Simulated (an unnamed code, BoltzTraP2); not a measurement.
## WS2 (Tungstenite): gap and masses at several levels of theory

Aim: how much do the gap and the masses of WS2 (Tungstenite) depend on the level of theory, and what does each level cost?

Program: the unnamed code. Level of theory: DFT PBEsol, scalar-relativistic, plane waves, PAW, in the first sound run; inputs show where later runs differ. Results are calculated unless marked as measured.

The database entry behind the starting cell differs from later determinations by our own check (an axis about 1.4 % long against later determinations), so it need not match the best structure at ambient conditions.

### 1. Starting point

It takes space group P6_3/mmc (No. 194, hexagonal). Conventional cell: a = 3.180 Å, b = 3.180 Å, c = 12.500 Å, α = 90.00°, β = 90.00°, γ = 120.00°. Nearest to W lie 6 S at 2.41 Å. S has 3 W at 2.41 Å nearest. Farther neighbours and most contacts between anions are not listed.

Coordinates:

```cif
data_structure
_symmetry_space_group_name_H-M 'P 1'
_symmetry_Int_Tables_number 1
_cell_length_a 3.1800
_cell_length_b 3.1800
_cell_length_c 12.5000
_cell_angle_alpha 90.000
_cell_angle_beta 90.000
_cell_angle_gamma 120.000
_cell_volume 109.47
loop_
_atom_site_label
_atom_site_type_symbol
_atom_site_fract_x
_atom_site_fract_y
_atom_site_fract_z
_atom_site_occupancy
W1 W 0.33333 0.66667 0.25000 1
W2 W 0.66667 0.33333 0.75000 1
S3 S 0.33333 0.66667 0.62500 1
S4 S 0.66667 0.33333 0.12500 1
S5 S 0.33333 0.66667 0.87500 1
S6 S 0.66667 0.33333 0.37500 1
```

### 2. Run at the given cell

The cell keeps its given size, so that the results do not carry the functional's error in volume. The ions relax in it.

input.yaml reads:

```yaml
crystal:
  lattice:
    - [3.18, 0.0, 0.0]
    - [-1.59, 2.753961, 0.0]
    - [0.0, 0.0, 12.5]
  atoms:
    - { symbol: W, position: [0.333333, 0.666667, 0.25] }
    - { symbol: W, position: [0.666667, 0.333333, 0.75] }
    - { symbol: S, position: [0.333333, 0.666667, 0.625] }
    - { symbol: S, position: [0.666667, 0.333333, 0.125] }
    - { symbol: S, position: [0.333333, 0.666667, 0.875] }
    - { symbol: S, position: [0.666667, 0.333333, 0.375] }
kpoints:
  mp_grid: { grid: [12, 12, 4] }
hamiltonian:
  xc: pbesol
scf:
  occupations: { method: gaussian, width: 0.02 }
output:
  forces: true
  stress: true
  eigenvalues: true
  populations: true
relax:
  adjacent_minimum: "off"
  f_tol: 0.001
  max_steps: 60
```

Started as:

```
dft run input.yaml --threads 4 --pin off --max-ram 16384MiB --backend cpu --events-out ev --progress --plain --runs-dir out
```

Numbers of over 12 decimals in the logs are rounded to 6 here.

The log of the run:

```text
[...]
- { symbol: S, position: [0.333333, 0.666667, 0.625610] }
    - { symbol: S, position: [0.666667, 0.333333, 0.125610] }
    - { symbol: S, position: [0.333333, 0.666667, 0.874390] }
    - { symbol: S, position: [0.666667, 0.333333, 0.374390] }
--- Löwdin populations: 6 sites ---
  site symbol       q [e]
     0      W     13.5603
     1      W     13.5603
     2      S      6.0999
     3      S      6.0999
     4      S      6.0999
     5      S      6.0999
  spilling = 0.009225 (of n_electrons = 52.000000)
[key lines of the parts left out:]
SCF converged after 4 iterations
Free energy (F): -24058.136480 eV
Fermi energy:    11.685386 eV
P = ⅓ Tr σ = -1.9222 GPa (-19.222 kbar)
```

Wall time 3.8 s (4 threads of AMD EPYC 9R45, shared host); peak memory 0.68 GiB; 14 s of CPU time.

The steps of the relaxation:

| step | energy less that of the first step (eV) | largest force component (eV/Å) |
| --- | --- | --- |
| 1 | 0.0000 | 0.1531 |
| 2 | -0.0016 | 0.0881 |
| 3 | -0.0023 | 0.0003 |
| 4 | -0.0023 | 0.0003 |

Forces are held to the 24 operations that the run works with; a distortion that breaks them can't arise in this run.

Numbers from this step:

```yaml
free_energy: -24058.1365 eV
pressure: -1.922 GPa
energy_per_atom: -4009.6894 eV
volume_per_atom: 18.24 Å³/atom
vbm_k: 0, 0, 0
cbm_k: 0.1667, 0.1667, 0
gap_on_the_ground_state_mesh: 1.007 eV
direct_gap_on_the_ground_state_mesh: 1.708 eV
```

The relaxation ends 0.4 meV an atom lower, with a largest force component of 2.7e-4 eV/Å.

### 3. Effective masses

The curvature is taken from levels at small steps around each extremum, in 13 directions and at two step lengths.

input.yaml reads:

```yaml
crystal:
  lattice:
    - [3.1800001247, 0.0, 0.0]
    - [-1.5900000623, 2.753960892, 0.0]
    - [0.0, 0.0, 12.5]
  atoms:
    - { symbol: W, position: [0.3333333333, 0.6666666667, 0.25] }
    - { symbol: W, position: [0.6666666667, 0.3333333333, 0.75] }
    - { symbol: S, position: [0.3333333333, 0.6666666667, 0.625609959] }
    - { symbol: S, position: [0.6666666667, 0.3333333333, 0.125609959] }
    - { symbol: S, position: [0.3333333333, 0.6666666667, 0.874390041] }
    - { symbol: S, position: [0.6666666667, 0.3333333333, 0.374390041] }
kpoints:
  mp_grid: { grid: [12, 12, 4] }
hamiltonian:
  xc: pbesol
scf:
  occupations: { method: gaussian, width: 0.01 }
  n_extra_bands: 12
output:
  eigenvalues: true
  eigenstates:
    kpoints:
      - [0.173944354, 0.173944354, 0.0]
      - [0.177993256, 0.171919903, 0.0]
      - [0.173944354, 0.177450806, 0.0]
      - [0.173944354, 0.173944354, 0.015915494]
      - [0.17680736, 0.174992287, 0.0]
      - [0.17680736, 0.170033415, 0.0]
      - [0.17680736, 0.172512851, 0.011253954]
      - [0.17680736, 0.172512851, -0.011253954]
      [... 151 more points cut here ...]
checkpoint:
  read: start.run
  write: ck
  compress: false
  write_wavefunctions: false
  write_every: 100000
```

The log of the run:

```text
Warning: checkpoint.read: basis.xc_grid differs: saved 2, current 1 (points along each axis for each point of the dense box; where the key is left out runs that use forces, runs that use the stress, dielectric runs by a finite field, finite-displacement phonons, runs of phonons.displacement_patterns under a GGA or a meta-GGA, phonons by method: dfpt, dielectric runs by the response, runs on support functions, runs on [...]
[...]
--- Band table (eV; the first three rows and the last of 57) ---
  k-point 0: bands = [... 22 lower, 8.8639, 9.6188, 10.0604, 11.1820, 13.4016, 13.4016, 13.4078, 13.4078, ... 8 higher]
  k-point 1: bands = [... 22 lower, 8.8579, 9.0878, 10.4709, 11.1077, 13.4003, 13.4003, 13.4032, 13.4032, ... 8 higher]
  k-point 2: bands = [... 22 lower, 8.8434, 8.8434, 10.8744, 10.8744, 13.3992, 13.3992, 13.3992, 13.3992, ... 8 higher]
  k-point 56: bands = [... 22 lower, 8.1608, 8.1608, 10.4787, 10.4787, 12.2802, 12.2802, 13.7919, 13.7919, ... 8 higher]
[key lines of the parts left out:]
SCF converged after 3 iterations
Free energy (F): -24058.136533 eV
Fermi energy:    11.685656 eV
```

The job ended after 3.5 s (4 threads; peak memory 0.71 GiB; 13 s of CPU time).

This step gave:

```yaml
gap: 1.002 eV
least_direct_gap_at_the_extrema: 1.708 eV
```

Principal masses from central differences at 0.008 and 0.03 1/Å; none where several bands meet, where no mass tensor could be fitted or where the gap at the point is too small for a parabola. Band extrema:

| band | point | k1 | k2 | k3 | valleys in the zone | degeneracy | E - E_VBM (eV) | direct gap there (eV) | m1 (m_e) | m2 (m_e) | m3 (m_e) | DOS mass of one valley (m_e) | conductivity mass (m_e) | non-parabolicity (1/eV) |
| --- | --- | --- | --- | --- | --- | --- | --- | --- | --- | --- | --- | --- | --- | --- |
| conduction | Γ-K 0.52 | 0.1739 | 0.1739 | 0 | 6 | 1 | 1.002 | 2.545 | 0.516 | 0.537 | 0.591 | 0.547 | 0.546 | - |
| conduction | K | 0.3333 | 0.3333 | 0 | 2 | 2 | 1.098 | 1.708 | - | - | - | - | - | - |
| valence | Γ | 0 | 0 | 0 | 1 | 1 | 0 | 2.22 | 0.622 | 0.622 | 0.822 | 0.683 | 0.677 | - |

The refined gap is 1.002 eV, 6 meV under the value on the ground-state mesh, which misses an extremum. Spin–orbit coupling is left out, and with these heavy atoms it can move the edges and change the masses.

### 4. Self-consistent run, PBE with spin–orbit coupling

This step: DFT PBE, spin-orbit coupling, plane waves, PAW (unnamed code).

input.yaml, the sections that differ from step 3:

```yaml
hamiltonian:
  xc: pbe
  pseudopotentials: { kind: paw_fr }
scf:
  occupations: { method: gaussian, width: 0.01 }
output:
  forces: true
  stress: true
  eigenvalues: true
  populations: true
magnetization:
  noncollinear: true
  spin_orbit: true
# crystal, kpoints: as in step 3
# checkpoint: removed
```

The log of the run:

```text
[...]
non-collinear run that drives no moment, with spin-orbit: no starting moment large enough to seed its density (crystal.atoms[].spin), no starting occupations that ask for one, no magnetisation constraint and no magnetic field, so the semilocal B_xc is pinned to zero
Crystal: 6 atoms, lattice volume = 109.470 Å³
[...]
k-point 56: bands = [... 48 lower, 10.3926, 10.3926, 10.8203, 10.8203, 12.3770, 12.3770, 12.4041, 12.4041, ... 8 higher]
--- Löwdin populations: 6 sites ---
  site symbol       q [e]
     0      W     13.5301
     1      W     13.5301
     2      S      6.1142
     3      S      6.1142
     4      S      6.1142
     5      S      6.1142
  spilling = 0.009290 (of n_electrons = 52.000000)
[key lines of the parts left out:]
SCF converged after 9 iterations
Magnetization: |M| = 0.0000 μB,  M = (+0.0000, +0.0000, +0.0000) μB
Free energy (F): -24432.005851 eV
Fermi energy:    11.806102 eV
P = ⅓ Tr σ = 3.0044 GPa (30.044 kbar)
```

Wall time 8.2 s (4 threads); peak memory 1.2 GiB; 31 s of CPU time.

Numbers from this step:

```yaml
free_energy: -24432.0059 eV
pressure: 3.004 GPa
energy_per_atom: -4072.0010 eV
gap_on_the_ground_state_mesh: 1.001 eV
direct_gap_on_the_ground_state_mesh: 1.528 eV
```

At this level the gap is 1.00 eV on the k-mesh of the self-consistent run, which can miss the band edges.

### 5. Effective masses, PBE with spin–orbit coupling

input.yaml, the sections that differ from step 4:

```yaml
scf:
  occupations: { method: gaussian, width: 0.01 }
  n_extra_bands: 24
output:
  eigenvalues: true
  eigenstates:
    kpoints:
      - [0.174005585, 0.174005585, 0.0]
      - [0.178054487, 0.171981134, 0.0]
      - [0.174005585, 0.177512037, 0.0]
      - [0.174005585, 0.174005585, 0.015915494]
      - [0.176868591, 0.175053518, 0.0]
      - [0.176868591, 0.170094646, 0.0]
      - [0.176868591, 0.172574082, 0.011253954]
      - [0.176868591, 0.172574082, -0.011253954]
      [... 204 more points cut here ...]
checkpoint:
  read: start.run
  write: ck
  compress: false
  write_wavefunctions: false
  write_every: 100000
# crystal, kpoints, hamiltonian, magnetization: as in step 4
```

The log of the run:

```text
[...]
Crystal: 6 atoms, lattice volume = 109.470 Å³
Basis set: ecut = 420 eV, 2129 PW (Γ)
Bands: 76, of which v1, the nominal top of the filled ones, is band 52 counted from 1 (51 counted from 0)
Symmetry: 24 space group operations + 24 with time reversal
[...]
k-points: 57 of 576
[...]
k-point 0: bands = [... 48 lower, 10.2366, 10.2366, 11.3055, 11.3055, 13.4332, 13.4332, 13.4500, 13.4500, ... 20 higher]
  k-point 1: bands = [... 48 lower, 10.6074, 10.6074, 11.2314, 11.2314, 13.4345, 13.4345, 13.4459, 13.4459, ... 20 higher]
  k-point 2: bands = [... 48 lower, 11.0005, 11.0005, 11.0005, 11.0005, 13.4390, 13.4390, 13.4390, 13.4390, ... 20 higher]
  k-point 56: bands = [... 48 lower, 10.3925, 10.3925, 10.8203, 10.8203, 12.3769, 12.3769, 12.4041, 12.4041, ... 20 higher]
[key lines of the parts left out:]
SCF converged after 3 iterations
Magnetization: |M| = 0.0000 μB,  M = (+0.0000, +0.0000, +0.0000) μB
Free energy (F): -24432.005875 eV
Fermi energy:    11.806094 eV
```

Run time: 49 s. Hardware: 4 threads; peak memory 2 GiB; 3.3 min of CPU time.

This step gave:

- gap: 0.9955 eV
- valence splittings: 1.069 eV below the top, at the valence-band maximum
- least direct gap at the extrema: 1.528 eV

Principal masses from central differences at 0.008 and 0.03 1/Å; none where several bands meet, where no mass tensor could be fitted or where the gap at the point is too small for a parabola. Band extrema:

| band | point | k1 | k2 | k3 | valleys in the zone | degeneracy | E - E_VBM (eV) | direct gap there (eV) | m1 (m_e) | m2 (m_e) | m3 (m_e) | DOS mass of one valley (m_e) | conductivity mass (m_e) | non-parabolicity (1/eV) |
| --- | --- | --- | --- | --- | --- | --- | --- | --- | --- | --- | --- | --- | --- | --- |
| conduction | Γ-K 0.52 | 0.174 | 0.174 | 0 | 6 | 2 | 0.9955 | 2.434 | 0.545 | 0.584 | 0.61 | 0.579 | 0.578 | - |
| conduction | K | 0.3333 | 0.3333 | 0 | 2 | 2 | 1.067 | 1.528 | 0.344 | 0.344 | 24.5 | 1.43 | 0.513 | - |
| valence | Γ | 0 | 0 | 0 | 1 | 2 | 0 | 2.128 | 0.62 | 0.62 | 0.824 | 0.682 | 0.676 | - |
| valence | K | 0.3333 | 0.3333 | 0 | 2 | 2 | -0.4609 | 1.528 | 0.33 | 0.33 | 4.02 | 0.759 | 0.475 | - |

The gap goes from 1.00 eV at the first level to 1.00 eV.

### 6. Ground state, BLYP

This step: DFT BLYP, scalar-relativistic, plane waves, PAW (unnamed code).

input.yaml, the sections that differ from step 5:

```yaml
hamiltonian:
  xc: blyp
scf:
  occupations: { method: gaussian, width: 0.01 }
output:
  forces: true
  stress: true
  eigenvalues: true
  populations: true
# crystal, kpoints: as in step 5
# magnetization: removed
# checkpoint: removed
```

The log of the run:

```text
[...]
Crystal: 6 atoms, lattice volume = 109.470 Å³
Basis set: ecut = 420 eV, 2129 PW (Γ), exchange–correlation on 48×48×180 points (8 copies of the dense FFT grid, shifted against one another)
Bands: 32, of which v1, the nominal top of the filled ones, is band 26 counted from 1 (25 counted from 0)
Symmetry: 24 space group operations
[...]
k-points: 57 of 576
[...]
k-point 2: bands = [... 22 lower, 9.3227, 9.3227, 11.3756, 11.3756, 13.9006, 13.9006, 13.9006, 13.9006, ... 2 higher]
  k-point 56: bands = [... 22 lower, 8.6374, 8.6374, 10.9831, 10.9831, 12.7952, 12.7952, 14.3589, 14.3589, ... 2 higher]
--- Löwdin populations: 6 sites ---
  site symbol       q [e]
     0      W     13.5270
     1      W     13.5270
     2      S      6.1273
     3      S      6.1273
     4      S      6.1273
     5      S      6.1273
  spilling = 0.008402 (of n_electrons = 52.000000)
[key lines of the parts left out:]
SCF converged after 7 iterations
Free energy (F): -24448.724812 eV
Fermi energy:    12.208152 eV
P = ⅓ Tr σ = 10.2948 GPa (102.948 kbar)
```

Elapsed: 1.4 s, on 4 threads; peak memory 0.63 GiB; 4.7 s of CPU time.

Numbers from this step:

| Item | Value |
| --- | --- |
| free energy | -24448.7248 eV |
| pressure | 10.29 GPa |
| energy per atom | -4074.7875 eV |
| gap on the ground-state mesh | 1.064 eV |
| direct gap on the ground-state mesh | 1.731 eV |

For the gap on the ground-state mesh, step 4 gave 1.00 eV; this run, with BLYP and no spin-orbit, gives 1.06 eV.

### 7. Effective masses, BLYP

input.yaml, the sections that differ from step 6:

```yaml
scf:
  occupations: { method: gaussian, width: 0.01 }
  n_extra_bands: 12
output:
  eigenvalues: true
  eigenstates:
    kpoints:
      - [0.172829927, 0.172829927, 0.0]
      - [0.176878829, 0.170805476, 0.0]
      - [0.172829927, 0.176336379, 0.0]
      - [0.172829927, 0.172829927, 0.015915494]
      - [0.175692933, 0.17387786, 0.0]
      - [0.175692933, 0.168918988, 0.0]
      - [0.175692933, 0.171398424, 0.011253954]
      - [0.175692933, 0.171398424, -0.011253954]
      [... 151 more points cut here ...]
checkpoint:
  read: start.run
  write: ck
  compress: false
  write_wavefunctions: false
  write_every: 100000
# crystal, kpoints, hamiltonian: as in step 6
```

The log of the run:

```text
[...]
Crystal: 6 atoms, lattice volume = 109.470 Å³
Basis set: ecut = 420 eV, 2129 PW (Γ), exchange–correlation on 48×48×180 points (8 copies of the dense FFT grid, shifted against one another)
Bands: 38, of which v1, the nominal top of the filled ones, is band 26 counted from 1 (25 counted from 0)
Symmetry: 24 space group operations
[...]
k-points: 57 of 576
[...]
--- Band table (eV; the first three rows and the last of 57) ---
  k-point 0: bands = [... 22 lower, 9.3431, 10.0976, 10.6139, 11.6764, 13.9036, 13.9036, 13.9123, 13.9123, ... 8 higher]
  k-point 1: bands = [... 22 lower, 9.3371, 9.6059, 10.9870, 11.6033, 13.9020, 13.9020, 13.9054, 13.9054, ... 8 higher]
  k-point 2: bands = [... 22 lower, 9.3227, 9.3227, 11.3756, 11.3756, 13.9006, 13.9006, 13.9006, 13.9006, ... 8 higher]
  k-point 56: bands = [... 22 lower, 8.6374, 8.6374, 10.9831, 10.9831, 12.7952, 12.7952, 14.3589, 14.3589, ... 8 higher]
[key lines of the parts left out:]
SCF converged after 3 iterations
Free energy (F): -24448.724812 eV
Fermi energy:    12.208120 eV
```

Run time: 3.3 s. Hardware: 4 threads; peak memory 0.73 GiB.

This step gave:

```
gap                             : 1.060 eV
least direct gap at the extrema : 1.731 eV
```

Principal masses from central differences at 0.008 and 0.03 1/Å; none where several bands meet, where no mass tensor could be fitted or where the gap at the point is too small for a parabola. Band extrema:

| band | point | k1 | k2 | k3 | valleys in the zone | degeneracy | E - E_VBM (eV) | direct gap there (eV) | m1 (m_e) | m2 (m_e) | m3 (m_e) | DOS mass of one valley (m_e) | conductivity mass (m_e) | non-parabolicity (1/eV) |
| --- | --- | --- | --- | --- | --- | --- | --- | --- | --- | --- | --- | --- | --- | --- |
| conduction | Γ-K 0.52 | 0.1728 | 0.1728 | 0 | 6 | 1 | 1.06 | 2.573 | 0.549 | 0.568 | 0.633 | 0.582 | 0.581 | - |
| conduction | K | 0.3333 | 0.3333 | 0 | 2 | 2 | 1.119 | 1.731 | - | - | - | - | - | - |
| valence | Γ | 0 | 0 | 0 | 1 | 1 | 0 | 2.227 | 0.633 | 0.633 | 0.836 | 0.694 | 0.689 | - |

The gap goes from 1.00 eV at the first level to 1.06 eV.

### 8. Ground state, r2SCAN

The same cell under r2SCAN, with the cutoff that its files recommend.

This step: DFT r2SCAN, scalar-relativistic, plane waves, PAW (unnamed code).

input.yaml, the sections that differ from step 7:

```yaml
hamiltonian:
  xc: r2scan
scf:
  occupations: { method: gaussian, width: 0.01 }
output:
  forces: true
  stress: true
  eigenvalues: true
  populations: true
  write_density: true
  write_potential: true
  elf: true
  volumetric_format: npy
# crystal, kpoints: as in step 7
# checkpoint: removed
```

The log of the run:

```text
[...]
Crystal: 6 atoms, lattice volume = 109.470 Å³
Basis set: ecut = 500 eV, 2775 PW (Γ), exchange–correlation on 96×96×384 points (64 copies of the dense FFT grid, shifted against one another)
Bands: 32, of which v1, the nominal top of the filled ones, is band 26 counted from 1 (25 counted from 0)
Symmetry: 24 space group operations
[...]
k-points: 57 of 576
[...]
k-point 2: bands = [... 22 lower, 8.6628, 8.6628, 10.8339, 10.8339, 13.5333, 13.5333, 13.5333, 13.5333, ... 2 higher]
  k-point 56: bands = [... 22 lower, 7.9391, 7.9391, 10.4248, 10.4248, 12.3581, 12.3581, 13.9819, 13.9819, ... 2 higher]
--- Löwdin populations: 6 sites ---
  site symbol       q [e]
     0      W     13.5041
     1      W     13.5041
     2      S      6.1289
     3      S      6.1289
     4      S      6.1289
     5      S      6.1289
  spilling = 0.009160 (of n_electrons = 52.000000)
[key lines of the parts left out:]
SCF converged after 7 iterations
Free energy (F): -24423.286808 eV
Fermi energy:    11.739852 eV
P = ⅓ Tr σ = 1.0276 GPa (10.276 kbar)
```

Elapsed: 3 s, on 4 threads; peak memory 0.87 GiB; 11 s of CPU time.

This step gave:

```yaml
free_energy: -24423.2868 eV
pressure: 1.028 GPa
energy_per_atom: -4070.5478 eV
gap_on_the_ground_state_mesh: 1.159 eV
direct_gap_on_the_ground_state_mesh: 1.845 eV
```

For the gap on the ground-state mesh, step 6 gave 1.06 eV; this run, with r2SCAN and cutoff 500 eV, gives 1.16 eV.

(Continued in part 2 of 2.)

[Launcher and loader lines and one remark on files are left out of these logs.]

[Logs are printed without paths, hosts, clocks, repeated set-up lines and the standing remarks that a program may print on its own settings, such as how far it seeks lower states.]

[Hosts, paths, dates, database ids (printed as entryN), source tags and the programs' standing remarks are cut or masked in the printed files.]
